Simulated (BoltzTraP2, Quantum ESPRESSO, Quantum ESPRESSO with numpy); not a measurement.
## InP: electron mobility, acoustic against temperature, fitted and tested on a withheld row

The database entry behind the starting cell differs from later determinations by our own check (0.1 to 0.3 % short, probably kX units), so it need not match the best structure at ambient conditions.

System: InP, 1 In and 1 P in the cell, space group F-43m. Cell as run: a = 4.144, b = 4.144, c = 4.144 Å, angles 60.0, 60.0, 60.0°, 2 atoms. From the study “InP: polar coupling, polarons and model mobilities”.

Method: DFT LDA, scalar-relativistic, plane waves, GBRV ultrasoft pseudopotentials (Quantum ESPRESSO 7.5). Settings shared by all rows: cutoff 40 Ry, fixed occupations. The relaxation-time mobilities include in-scattering, computed again from the inputs after a first pass without it. The continuum model cannot tell whether a carrier traps itself on a few atoms, as holes do in many halides and oxides. Two models stand side by side: the polaron model dresses the carrier and counts polar modes alone, while the relaxation-time model keeps the bare mass and adds acoustic and impurity scattering, so their mobilities need not agree. Hellwarth's formula also reads low where kT is well under the phonon energy, by about 3kT/2ħω. These are closed-form models on parabolic, isotropic bands, good for trends.

Models at n = N_ionised = 1e16 cm^-3; no intervalley or optical deformation scattering.

The table, with one value held back:

```
temperature (K)  electron mobility, acoustic (cm²/Vs)
            100                               2030000
            150                               1120000
            200                                736000
            300                                403000
            400                                263000
            500                                     ?
            700                                114000
```

Q: Choose a law, fit it, and give the withheld electron mobility, acoustic (temperature = 500 K).

**Law.** Phonon-limited mobilities often follow a power of the temperature over a limited range, a straight line of ln μ against ln T. Only rows from 200 K up are used. In symbols, ln μ = c0 + c1 ln T, with electron mobility, acoustic in cm²/Vs.

**Fit.** Least squares on 4 rows: the means are 5.88617 for ln T and 12.6349 for ln μ; the sums about the means are Sxx = 0.832076 and Sxy = -1.23863. So c1 = Sxy/Sxx = -1.4886 and c0 = 12.6349 − c1 × 5.88617 = 21.397.

```
temperature (K)    ln T     ln μ  computed       fit  computed − fit
            200  5.2983  13.5090    736000  736710.7          -710.7
            300  5.7038  12.9067    403000  402851.5           148.5
            400  5.9915  12.4799    263000  262512.3           487.7
            700  6.5511  11.6440    114000  114123.1          -123.1
```

The exponent is c1 = -1.49, so μ goes as T^-1.5 over this range. This recovers the T^(−3/2) law that the deformation-potential formula has built in.

**Prediction.** At temperature = 500 K, ln T = 6.2146, the fit gives ln μ = 12.1459, so the law predicts 188329.1 cm²/Vs. The computed value is 188000 cm²/Vs, 329.1 below the prediction (0.2 % of it). The row lies between fitted rows, so this is an interpolation.

Measured cost of this study's runs, whether or not they are used above (LDA, InP, 2 atoms), on shared hosts:

| program | run | k-mesh | cutoff | dense mesh | hardware | runs | wall time |
| --- | --- | --- | --- | --- | --- | --- | --- |
| Quantum ESPRESSO's pw.x | SCF | 6×6×6 | 40 Ry | – | 4 MPI ranks of Arm Neoverse V2 | 1 | 2.1 s |
| Quantum ESPRESSO's pw.x | SCF | 10×10×10 | 40 Ry | – | 4 MPI ranks of Arm Neoverse V2 | 1 | 4.8 s |
| Quantum ESPRESSO's pw.x | states at fixed density | 20×20×20 | 40 Ry | 20×20×20 | 4 MPI ranks of Arm Neoverse V2 | 1 | 20 s |
| Quantum ESPRESSO's pw.x | bands at fixed density | – | 40 Ry | – | 4 MPI ranks of Arm Neoverse V2 | 8 | 1.1 to 12 s each |
| BoltzTraP2 | BoltzTraP2 interpolation and integration | – | – | 20×20×20 | 4 threads of Arm Neoverse V2 | 1 | 4.9 s |
| Quantum ESPRESSO's pw.x | SCF | 8×8×8 | 40 Ry | – | 4 MPI ranks of Arm Neoverse V2 | 4 | 3.3 to 4.9 s each |
| Quantum ESPRESSO's pw.x | relaxation of atoms | 8×8×8 | 40 Ry | – | 4 MPI ranks of Arm Neoverse V2 | 2 | 15 to 16 s each |
| Quantum ESPRESSO's ph.x | phonons by linear response | 10×10×10 | 40 Ry | – | 4 MPI ranks of Arm Neoverse V2 | 1 | 60 s |
| Quantum ESPRESSO's dynmat.x | zone-centre modes, IR and Raman | 10×10×10 | 40 Ry | – | 1 thread of Arm Neoverse V2 | 2 | 0.47 s each |

Each time is that of one step. Some steps read the files of earlier runs, which need not all be listed here.

[Launcher and loader lines and one remark on files are left out of these logs.]

[Logs are printed without paths, hosts, clocks, repeated set-up lines and the standing remarks that a program may print on its own settings, such as how far it seeks lower states.]

[Hosts, paths, dates, database ids (printed as entryN), source tags and the programs' standing remarks are cut or masked in the printed files.]
